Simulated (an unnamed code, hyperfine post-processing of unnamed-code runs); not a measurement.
# CrCuO2: paramagnetic NMR shifts

How far does Cr shift the 17O and 63Cu resonances of CrCuO2 at 320 K?

Program: the unnamed code. Level of theory: DFT, PBE+U, plane-wave PAW, default files (PAW set soft_2), collinear spin, scalar-relativistic. Results are calculated unless marked as measured.

In doubt: where a d or f shell is part filled, a hybrid can land on a higher state (unnamed code), so the values of those runs are not to be relied on.

## 1. Set-up

Symmetry: R-3m, No. 166, trigonal system. Conventional cell: a = 2.973 Å, b = 2.973 Å, c = 17.100 Å, α = 90.00°, β = 90.00°, γ = 120.00°. Nearest to Cu lie 2 O at 1.84 Å. Nearest to Cr lie 6 O at 1.99 Å. Nearest to O lie 1 Cu at 1.84 Å and 3 Cr at 1.99 Å. Farther neighbours and most contacts between anions are not listed.

Structure file:

```cif
data_structure
_symmetry_space_group_name_H-M 'P 1'
_symmetry_Int_Tables_number 1
_cell_length_a 5.9529
_cell_length_b 5.9529
_cell_length_c 11.9058
_cell_angle_alpha 28.925
_cell_angle_beta 28.925
_cell_angle_gamma 28.925
_cell_volume 87.29
loop_
_atom_site_label
_atom_site_type_symbol
_atom_site_fract_x
_atom_site_fract_y
_atom_site_fract_z
_atom_site_occupancy
Cu1 Cu 0.00000 0.00000 0.00000 1
Cu2 Cu 0.00000 0.00000 0.50000 1
Cr3 Cr 0.50000 0.50000 0.25000 1
Cr4 Cr 0.50000 0.50000 0.75000 1
O5 O 0.89253 0.89253 0.44627 1
O6 O 0.89253 0.89253 0.94627 1
O7 O 0.10747 0.10747 0.05373 1
O8 O 0.10747 0.10747 0.55373 1
```

The cell is an entry of the Crystallography Open Database; it need not be the form that is stable at ambient conditions. The run's cell holds 8 atoms, a multiple of the primitive cell, so that one ion can be reversed against another. The atoms were relaxed beforehand at this level of theory at fixed cell, with all moments parallel.

## 2. All moments parallel

With all Cr moments parallel, the spin density at each nucleus is that of the fully magnetised paramagnet. A Hubbard U holds the open shell closer to the ion than the plain functional does, which changes how much spin reaches the ligands.

File input.yaml:

```yaml
crystal:
  lattice:
    - [1.4867, 0.8583466452, 5.7]
    - [-1.4867, 0.8583466452, 5.7]
    - [0.0, -3.4333865808, 11.4]
  atoms:
    - { symbol: Cu, position: [0.0, 0.0, 0.0] }
    - { symbol: Cu, position: [0.0, 0.0, 0.5] }
    - { symbol: Cr, position: [0.5, 0.5, 0.25], spin: 3.0 }
    - { symbol: Cr, position: [0.5, 0.5, 0.75], spin: 3.0 }
    - { symbol: O, position: [0.89253375, 0.89253375, 0.4462668759] }
    - { symbol: O, position: [0.89253375, 0.89253375, 0.9462668759] }
    - { symbol: O, position: [0.10746625, 0.10746625, 0.0537331241] }
    - { symbol: O, position: [0.10746625, 0.10746625, 0.5537331241] }
magnetization:
  spin_polarized: true
kpoints:
  mp_grid: { grid: [9, 9, 5] }
scf:
  lower_state_search: "off"
  occupations: { method: fermi_dirac, width: 0.02 }
hamiltonian:
  xc: pbe
  hubbard: [{ species: Cr, l: d, u_eff: 3.7 }]
output:
  efg:
    contact_densities: true
    quadrupole_moments_barn: { Cu: -0.22, Cr: -0.15, O: -0.02558 }
  forces: false
  write_density: true
  write_potential: true
  elf: true
  volumetric_format: npy
```

The run is started by

```
> dft run input.yaml --threads 4 --pin off --max-ram 8192MiB --backend cpu --events-out ev --progress --plain --runs-dir out
```

Numbers of over 12 decimals in the logs are rounded to 6 here.

Log:

```text
[a pick of lines, long numbers rounded; other set-up, energy and force rows are left out]
Functional definition: PBE
Crystal: 8 atoms, lattice volume = 87.286 Å³
Basis set: ecut = 420 eV, 1683 PW (Γ), FFT grids on a1−a2, a2, −a1−a2+a3
Symmetry: 8 space group operations
Magnetic group: BNS 166.97 (UNI 1327), of the structure as read, at distance tolerance 4.4e-5 Å
k-points: 115 of 405
Functional: x = pbe(κ = 0.804, μ = 0.219515), c = pbe(β = 0.066725)
SCF iter   1: F=—  HF=-22270.115324 eV  |F-HF|=—  |Δ(HF+E_count)|=         —  Δρ=5.04e-2 (↑4.35e-2 ↓5.04e-2)  dr2=2.49e0  dr2_m=1.09e0  M=6.000 μB ∫|m|=6.836 μB  β_m=0.30  ethr=2.76e-3  ⟨swp⟩=1.1  Hψ=56202  notcnv=0
preconditioner: auto → Resta (q_TF=auto, 2.742 Å⁻¹)  ε∞=8.8  [insulator: Δε(μ)=0.580 eV  Ē_g=10.860 eV  σ=0.020 eV  W_gap=1.00  n_scr=34 (ndim 8)  ℏωp=30.3 eV  f_vac=0.000  D(μ)=0.00/eV (n_scr^D=0)  ε∞_Penn≈8.8]
SCF iter   2: F=—  HF=-22271.326356 eV  |F-HF|=—  |Δ(HF+E_count)|=    1.21e0  Δρ=3.57e-2 (↑3.57e-2 ↓3.51e-2)  dr2=9.32e-1  dr2_m=6.34e-1  M=6.000 μB ∫|m|=6.827 μB  β_m=0.30  ethr=2.76e-3  ⟨swp⟩=2.1  Hψ=18505  notcnv=0  defer=3
SCF iter   3: F=—  HF=-22272.099014 eV  |F-HF|=—  |Δ(HF+E_count)|=   7.73e-1  Δρ=2.52e-2 (↑2.52e-2 ↓2.22e-2)  dr2=3.16e-1  dr2_m=3.44e-1  M=6.000 μB ∫|m|=6.799 μB  β_m=0.30  ethr=1.04e-3  ⟨swp⟩=2.1  Hψ=19876  notcnv=0  defer=1330
SCF iter   4: F=—  HF=-22272.478407 eV  |F-HF|=—  |Δ(HF+E_count)|=   3.79e-1  Δρ=1.81e-2 (↑1.81e-2 ↓1.65e-2)  dr2=2.42e-1  dr2_m=1.62e-1  M=6.000 μB ∫|m|=6.734 μB  β_m=0.65  ethr=3.51e-4  ⟨swp⟩=2.0  Hψ=13637  notcnv=0  defer=1333
SCF iter   5: F=—  HF=-22272.998853 eV  |F-HF|=—  |Δ(HF+E_count)|=   5.20e-1  Δρ=1.24e-2 (↑1.24e-2 ↓1.20e-2)  dr2=3.25e-1  dr2_m=3.54e-3  M=6.000 μB ∫|m|=6.524 μB  β_m=0.50  ethr=2.69e-4  ⟨swp⟩=2.4  Hψ=27753  notcnv=0  defer=1308
SCF iter   6: F=—  HF=-22272.916012 eV  |F-HF|=—  |Δ(HF+E_count)|=   8.28e-2  Δρ=4.30e-3 (↑3.25e-3 ↓4.30e-3)  dr2=2.35e-2  dr2_m=4.69e-3  M=6.000 μB ∫|m|=6.504 μB  β_m=0.62  ethr=2.69e-4  ⟨swp⟩=2.4  Hψ=23522  notcnv=0  defer=1312
SCF iter   7: F=—  HF=-22272.917520 eV  |F-HF|=—  |Δ(HF+E_count)|=   1.51e-3  Δρ=2.62e-3 (↑2.62e-3 ↓8.78e-4)  dr2=1.04e-2  dr2_m=1.72e-3  M=6.000 μB ∫|m|=6.458 μB  β_m=0.61  ethr=2.61e-5  ⟨swp⟩=2.2  Hψ=21071  notcnv=0  defer=1295
SCF iter   8: F=—  HF=-22272.917367 eV  |F-HF|=—  |Δ(HF+E_count)|=   1.53e-4  Δρ=5.90e-4 (↑5.55e-4 ↓5.90e-4)  dr2=9.58e-4  dr2_m=6.48e-5  M=6.000 μB ∫|m|=6.426 μB  β_m=0.81  ethr=1.15e-5  ⟨swp⟩=2.1  Hψ=18515  notcnv=0  defer=1295
SCF iter   9: F=—  HF=-22272.917388 eV  |F-HF|=—  |Δ(HF+E_count)|=   2.11e-5  Δρ=3.05e-4 (↑3.05e-4 ↓1.86e-4)  dr2=1.82e-4  dr2_m=9.32e-6  M=6.000 μB ∫|m|=6.413 μB  β_m=0.88  ethr=1.06e-6  ⟨swp⟩=2.2  Hψ=17979  notcnv=0  defer=1295
SCF iter  10: F=—  HF=-22272.917385 eV  |F-HF|=—  |Δ(HF+E_count)|=   3.81e-6  Δρ=9.20e-5 (↑8.38e-5 ↓9.20e-5)  dr2=1.65e-5  dr2_m=1.46e-7  M=6.000 μB ∫|m|=6.410 μB  β_m=0.94  ethr=2.02e-7  ⟨swp⟩=2.0  Hψ=17093  notcnv=0  defer=1295
SCF iter  11: F=—  HF=-22272.917393 eV  |F-HF|=—  |Δ(HF+E_count)|=   7.98e-6  Δρ=5.18e-5 (↑5.18e-5 ↓4.78e-5)  dr2=5.75e-6  dr2_m=4.26e-8  M=6.000 μB ∫|m|=6.410 μB  β_m=0.87  ethr=1.83e-8  ⟨swp⟩=2.0  Hψ=17275  notcnv=0  defer=1295
SCF iter  12: F=—  HF=-22272.917392 eV  |F-HF|=—  |Δ(HF+E_count)|=   1.09e-6  Δρ=1.73e-5 (↑1.73e-5 ↓8.45e-6)  dr2=3.09e-7  dr2_m=5.07e-8  M=6.000 μB ∫|m|=6.410 μB  β_m=0.93  ethr=6.39e-9  ⟨swp⟩=2.0  Hψ=17758  notcnv=0  defer=1295
iter 13 met the thresholds in force, and the SCF goes on: an eigenvalue changes by 1.13 meV, over its tolerance of 0.50 meV (output.eigenvalues, Limitations)
SCF iter  13: F=-22272.917392 eV  HF=-22272.917392 eV  |F-HF|=4.50e-8  |Δ(HF+E_count)|=   9.05e-8  Δρ=6.75e-6 (↑6.75e-6 ↓5.59e-6)  dr2=7.59e-8  dr2_m=4.55e-9  M=6.000 μB ∫|m|=6.410 μB  β_m=0.97  ethr=1.11e-10  ⟨swp⟩=8.3  Hψ=39835  notcnv=0
iter 14 met the thresholds in force, and the SCF goes on: an eigenvalue changes by 0.64 meV, over its tolerance of 0.50 meV (output.eigenvalues, Limitations)
SCF iter  14: F=-22272.917392 eV  HF=-22272.917392 eV  |F-HF|=2.01e-8  |Δ(HF+E_count)|=   7.35e-9  Δρ=3.70e-6 (↑3.70e-6 ↓2.44e-6)  dr2=2.10e-8  dr2_m=8.50e-10  M=6.000 μB ∫|m|=6.410 μB  β_m=1.00  ethr=8.43e-11  ⟨swp⟩=1.0  Hψ=31112  notcnv=0
SCF iter  15: F=-22272.917391 eV  HF=-22272.917392 eV  |F-HF|=5.29e-7  |Δ(HF+E_count)|=   8.42e-8  Δρ=1.42e-5 (↑1.42e-5 ↓1.23e-5)  dr2=4.71e-7  dr2_m=1.93e-9  M=6.000 μB ∫|m|=6.410 μB  β_m=1.00  ethr=2.34e-11  ⟨swp⟩=2.4  Hψ=22866  notcnv=0  κ⁻¹=1.0e0(r=1)
SCF iter  16: F=-22272.917392 eV  HF=-22272.917392 eV  |F-HF|=1.12e-9  |Δ(HF+E_count)|=   8.68e-8  Δρ=6.85e-7 (↑6.85e-7 ↓6.37e-7)  dr2=1.51e-9  dr2_m=1.72e-11  M=6.000 μB ∫|m|=6.410 μB  ethr=2.34e-11  ⟨swp⟩=1.0  Hψ=36843  notcnv=0
SCF 1 converged in 16 iterations: F = -22272.917392 eV  dr2 = 1.51e-9
SCF converged after 16 iterations
an eigenvalue changed by more than its tolerance at an iteration that met the thresholds in force, so the SCF went on 2 times, its first undamped step at iteration 14: the last check found none over its tolerance
Magnetization: 6.0000 μB (48.0000 up, 42.0000 down)
Absolute magnetization: 6.4120 μB (∫|ρ↑−ρ↓|, with the PAW one-centre terms)
Per-site moments (μB) at R_I (Å): [(-0.0097707, 0.758040), (-0.0097707, 0.758040), (2.494249, 0.822091), (2.494249, 0.822091), (-0.035477, 0.758040), (-0.035477, 0.758040), (-0.035477, 0.758040), (-0.035477, 0.758040)]
Free energy (F): -22272.917392 eV
Fermi energy:    12.325122 eV
--- PAW observables at the nuclei: V_zz in 10²¹ V/m², potentials from the cell's mean, atoms counted from 1 ---
  atom   1  Cu V_zz =    -5.459972   η = 0.0001   by run symmetry: allowed   C_q = +29.0447 MHz
            electrostatic potential = -3757.893495 V   contact ρ = 147558.835371 e/Å³   contact ρ_s (e/Å³): all electrons +1.399927, valence +1.344325
  atom   2  Cu V_zz =    -5.459972   η = 0.0001   by run symmetry: allowed   C_q = +29.0447 MHz
            electrostatic potential = -3757.893495 V   contact ρ = 147558.835371 e/Å³   contact ρ_s (e/Å³): all electrons +1.399927, valence +1.344325
  atom   3  Cr V_zz =    +1.853063   η = 0.0002   by run symmetry: allowed   C_q = -6.7210 MHz
            electrostatic potential = -2859.135641 V   contact ρ = 76322.473195 e/Å³   contact ρ_s (e/Å³): all electrons -1.819173, valence +3.750833
  atom   4  Cr V_zz =    +1.853063   η = 0.0002   by run symmetry: allowed   C_q = -6.7210 MHz
            electrostatic potential = -2859.135641 V   contact ρ = 76322.473195 e/Å³   contact ρ_s (e/Å³): all electrons -1.819173, valence +3.750833
  atom   5  O  V_zz =    +3.042309   η = 0.0001   by run symmetry: allowed   C_q = -1.8817 MHz
            electrostatic potential = -625.318811 V   contact ρ = 2155.968288 e/Å³   contact ρ_s (e/Å³): all electrons -0.216845, valence -0.271294
  atom   6  O  V_zz =    +3.042309   η = 0.0001   by run symmetry: allowed   C_q = -1.8817 MHz
            electrostatic potential = -625.318811 V   contact ρ = 2155.968288 e/Å³   contact ρ_s (e/Å³): all electrons -0.216845, valence -0.271294
  atom   7  O  V_zz =    +3.042309   η = 0.0001   by run symmetry: allowed   C_q = -1.8817 MHz
            electrostatic potential = -625.318811 V   contact ρ = 2155.968288 e/Å³   contact ρ_s (e/Å³): all electrons -0.216845, valence -0.271294
  atom   8  O  V_zz =    +3.042309   η = 0.0001   by run symmetry: allowed   C_q = -1.8817 MHz
            electrostatic potential = -625.318811 V   contact ρ = 2155.968288 e/Å³   contact ρ_s (e/Å³): all electrons -0.216845, valence -0.271294
--- Band table (eV; the first three rows and the last of 230) ---
  k-point 0 ↑: bands = ["-100.0179", "-100.0156", "-61.6500", "-61.6290", "-57.5746", "-57.5733", "-57.3294", "-57.3202", "-57.3170", "-57.3170", "-33.0973", "-32.9699", "-32.9570", "-32.9372", "-32.9168", "-32.9168", "-8.3443", "-7.0346", "-7.0026", "-6.8117", "3.1316", "3.8409", "5.1946", "5.9079", "5.9079", "6.2652", "6.6554", "6.7025", "7.5953", "7.9248", "7.9792", "8.6487", "8.6487", "8.9405", "9.1611", "9.1611", "9.1722", "9.2364", "9.5101", "9.8202", "9.8788", "9.8788", "10.2609", "10.2609", "10.3473", "10.5019", "10.5654", "11.4319", "14.0820", "14.1333", "14.5760", "14.8282", "14.8282", "14.8477", "17.7486", "18.4662", "20.2960", "22.6949"]
  k-point 1 ↑: bands = ["-100.0177", "-100.0159", "-61.6469", "-61.6300", "-57.5744", "-57.5734", "-57.3282", "-57.3199", "-57.3182", "-57.3173", "-33.0806", "-32.9669", "-32.9532", "-32.9403", "-32.9346", "-32.9207", "-8.2417", "-7.2498", "-6.9030", "-6.8134", "3.2931", "4.0466", "5.0053", "5.6107", "5.9503", "6.0172", "6.7529", "7.1865", "7.4518", "7.7542", "8.1550", "8.2900", "8.3814", "8.9323", "9.2531", "9.2849", "9.3306", "9.3452", "9.5653", "9.7589", "9.8502", "9.9362", "10.2702", "10.3703", "10.3959", "10.4379", "10.6185", "11.0569", "14.0610", "14.2176", "14.5757", "14.5933", "14.7775", "14.8371", "18.5538", "18.9117", "20.5271", "21.9869"]
  k-point 2 ↑: bands = ["-100.0172", "-100.0165", "-61.6399", "-61.6335", "-57.5741", "-57.5737", "-57.3251", "-57.3213", "-57.3191", "-57.3181", "-33.0364", "-32.9807", "-32.9586", "-32.9486", "-32.9432", "-32.9308", "-7.9642", "-7.5953", "-6.8486", "-6.8226", "3.7426", "4.2977", "4.6675", "5.0927", "6.0916", "6.3151", "6.6728", "6.8608", "7.3953", "7.7659", "7.8339", "8.2120", "8.6144", "8.8558", "9.3672", "9.4080", "9.4224", "9.5043", "9.6049", "9.6525", "9.8989", "10.0856", "10.2761", "10.3289", "10.3445", "10.4599", "10.5814", "10.6743", "13.9498", "14.0700", "14.5962", "14.6245", "14.6721", "14.7904", "19.8733", "20.3666", "20.9737", "21.0774"]
  k-point 114 ↓: bands = ["-100.0315", "-100.0311", "-58.5446", "-58.5376", "-57.5939", "-57.5935", "-57.3377", "-57.3344", "-57.3324", "-57.3312", "-30.0517", "-29.9951", "-29.9516", "-29.9335", "-29.8697", "-29.8574", "-7.7119", "-7.4037", "-6.9976", "-6.9679", "5.1622", "5.2915", "5.8599", "5.9609", "6.5744", "6.9591", "7.0828", "7.3166", "7.5920", "7.5997", "7.8458", "8.0386", "9.0728", "9.4278", "9.7398", "9.9671", "10.1783", "10.3170", "10.5063", "10.5073", "10.5791", "10.6493", "13.8558", "14.1924", "15.0436", "15.0919", "15.2476", "15.4878", "15.7983", "15.8540", "16.0993", "16.1913", "16.7473", "16.8308", "19.4008", "20.5865", "21.4563", "23.0669"]
Occupation matrices written to <dir>
```

Run time: 86 s. Hardware: 4 threads of Arm Neoverse N1, shared host; peak memory 1.2 GiB; 4.7 min of CPU time.

The cell holds 6.00 μB on 2 Cr, so S = 1.50. The contact field is B = (2μ₀/3) μB ρ_s, 7.769 T for 1 e/Å³, and A_iso = γB/(2πS) sums over all ions. The valence part leaves out the polarisation of the shells that the files keep in the core (H has none; for Li and Na most or all inner electrons count as valence):

```
site  atom  atoms in cell                     links to Cr  field (T)  valence part (T)  A_iso (MHz)
   O     5              4        bonded to 3 Cr at 1.99 Å      -1.68             -2.11         6.49
  Cu     1              2  6 Cr through links of 121° (6)       10.9              10.4         81.9
```

## 3. Reversing single moments

Above the ordering point the moments are not free: their couplings set the Weiss constant, which scales every shift. Reversing one ion measures these couplings, and shows at once how much of each shift that ion sends.

input.yaml, the sections that differ from step 2:

```yaml
crystal:
  lattice:
    - [1.4867, 0.8583466452, 5.7]
    - [-1.4867, 0.8583466452, 5.7]
    - [0.0, -3.4333865808, 11.4]
  atoms:
    - { symbol: Cu, position: [0.0, 0.0, 0.0] }
    - { symbol: Cu, position: [0.0, 0.0, 0.5] }
    - { symbol: Cr, position: [0.5, 0.5, 0.25], spin: -2.5 }
    - { symbol: Cr, position: [0.5, 0.5, 0.75], spin: 2.5 }
    - { symbol: O, position: [0.89253375, 0.89253375, 0.4462668759] }
    - { symbol: O, position: [0.89253375, 0.89253375, 0.9462668759] }
    - { symbol: O, position: [0.10746625, 0.10746625, 0.0537331241] }
    - { symbol: O, position: [0.10746625, 0.10746625, 0.5537331241] }
output:
  efg:
    contact_densities: true
    quadrupole_moments_barn: { Cu: -0.22, Cr: -0.15, O: -0.02558 }
  forces: false
# magnetization, kpoints, scf, hamiltonian: as in step 2
```

Log:

```text
[a pick of lines, long numbers rounded; other set-up, energy and force rows are left out]
[...]
atom   1  Cu V_zz =    -5.475499   η = 0.0202   by run symmetry: allowed   C_q = +29.1273 MHz
[...]
atom   2  Cu V_zz =    -5.475499   η = 0.0202   by run symmetry: allowed   C_q = +29.1273 MHz
[...]
atom   3  Cr V_zz =    +1.400449   η = 0.2611   by run symmetry: allowed   C_q = -5.0794 MHz
[...]
atom   4  Cr V_zz =    +1.400449   η = 0.2611   by run symmetry: allowed   C_q = -5.0794 MHz
[...]
atom   5  O  V_zz =    +2.954355   η = 0.0402   by run symmetry: allowed   C_q = -1.8273 MHz
[...]
atom   6  O  V_zz =    +2.954355   η = 0.0402   by run symmetry: allowed   C_q = -1.8273 MHz
[...]
atom   7  O  V_zz =    +2.954355   η = 0.0402   by run symmetry: allowed   C_q = -1.8273 MHz
[...]
atom   8  O  V_zz =    +2.954355   η = 0.0402   by run symmetry: allowed   C_q = -1.8273 MHz
[...]
Occupation matrices written to <dir>
```

The job ended after 55 s (4 threads; peak memory 1.1 GiB).

The parallel state has -22272.9174 eV at zero smearing. Each flip reverses one ion with all its periodic images. It gives an energy and, by half the change of the contact field, the share of that set of ions in each shift at 320 K (ppm; atoms of one site can get unlike shares):

```
atom reversed  energy (eV)  change (meV)              O     Cu
          Cr3  -22272.9192          -1.8  -4110 / -1790  19000
```

In mean-field theory Θ = ΔE (S + 1) / (6 S k_B): Θ = -6 K. Couplings between an ion and its own images are missing, and in this cell images lie no farther than 1.2 times the shortest distance between magnetic ions, so couplings that may matter are lost and this Θ is not relied on. Θ = 0 is used for the shifts.

## 4. Cost against result

Spin transfer to the ligands hangs on how far the functional delocalises the open shell, so other levels show how much the fields depend on it.

Contact fields (T) with all moments parallel; times on 4 threads of Arm Neoverse N1, shared host. HSE06 ran on a 6×6×3 mesh, against 9×9×5 for the first row. Each level takes the cutoff that its files ask for.

```
                     level  moment (μB)     time       O    Cu
          PBE +U Cr 3.7 eV         6.00     86 s   -1.68  10.9
          LDA +U Cr 4.5 eV         6.00  1.7 min   -2.88  10.9
PBE, all-electron datasets         6.00  6.2 min  -0.184  16.5
          HSE06 (in doubt)         6.00  5.3 min   -1.41  11.2
```

## 5. Shifts at temperature

The shift is δ = B · g μB (S + 1) / (3 k_B (T − Θ)) with g = 2; at 320 K and Θ = 0 K one tesla gives 3499 ppm. The anisotropy is a sum over point dipoles on the Cr ions, scaled alike; on atoms bound to Cr, spin in their own p shell adds an anisotropy that this leaves out.

```
site  nucleus  δ_iso (ppm)  reduced anisotropy (ppm)  asymmetry
   O      17O        -5890                     -1330       0.00
  Cu     63Cu        38100                      1760       0.00
```

The reduced anisotropy is δ_zz − δ_iso, with zz the principal value farthest from δ_iso. The Weiss constant adds its own doubt: exchange couplings from semilocal functionals with a U can miss even their sign, and a Θ lower by 100 K would lower every shift by 24 %.

17O MAS at 9.4 T (54.3 MHz), 40 kHz, 320 K; contact and dipolar shift alone, no orbital or quadrupolar part; lines under 1.5 % of the strongest are left out. NMR lines, with heights relative to the strongest:

```
position (ppm)     label  intensity
       -7368.0      O -2        8.2
       -6631.1      O -1         19
       -5894.1  O centre        100
       -5157.2      O +1         32
       -4420.2      O +2        2.4
```

## 6. Results

* spin of Cr: 1.50
* Weiss constant, mean field (rough, not used): -6 K
* 17O contact shift at 320 K, Θ = 0 K: -5890 ppm
* 63Cu contact shift at 320 K, Θ = 0 K: 38100 ppm

**Reading.** At 320 K the Cr moments shift 17O on O by -5890 ppm and 63Cu on Cu by 38100 ppm, scaled with a pure Curie law. No measured Weiss constant is at hand, and the one from single flips is too rough to scale with, so the shifts are given for a pure Curie law; each 30 K of Θ would move them by about 9 %. Over the levels shown that keep the moment and carry no mark, the field at O runs from -2.88 T (LDA +U Cr 4.5 eV) to -0.184 T (PBE, ae). 2 further runs of this session (trial settings, or flips that did not finish) are not shown. All this holds only well above the ordering temperature and the strongest exchange, neither of which is computed. The orbital (chemical) shift and the pseudocontact shift from g anisotropy are not included. For anions bound to the magnetic ion the point-dipole anisotropy lacks the spin in their own p orbitals, and their lines are broad and relax fast. On O total and valence fields differ by over a quarter of the total (by up to 0.25 times the total); that core part hangs on the functional and on the program's treatment of the cores, and where it exceeds the total neither size nor sign of the shift is settled. The dipole sum is for a spherical crystallite; bulk susceptibility, which broadens real lines, and quadrupolar couplings are left out.

[Logs are printed without paths, hosts, clocks, repeated set-up lines and the standing remarks that a program may print on its own settings, such as how far it seeks lower states.]

[Hosts, paths, dates, database ids (printed as entryN), source tags and the programs' standing remarks are cut or masked in the printed files.]
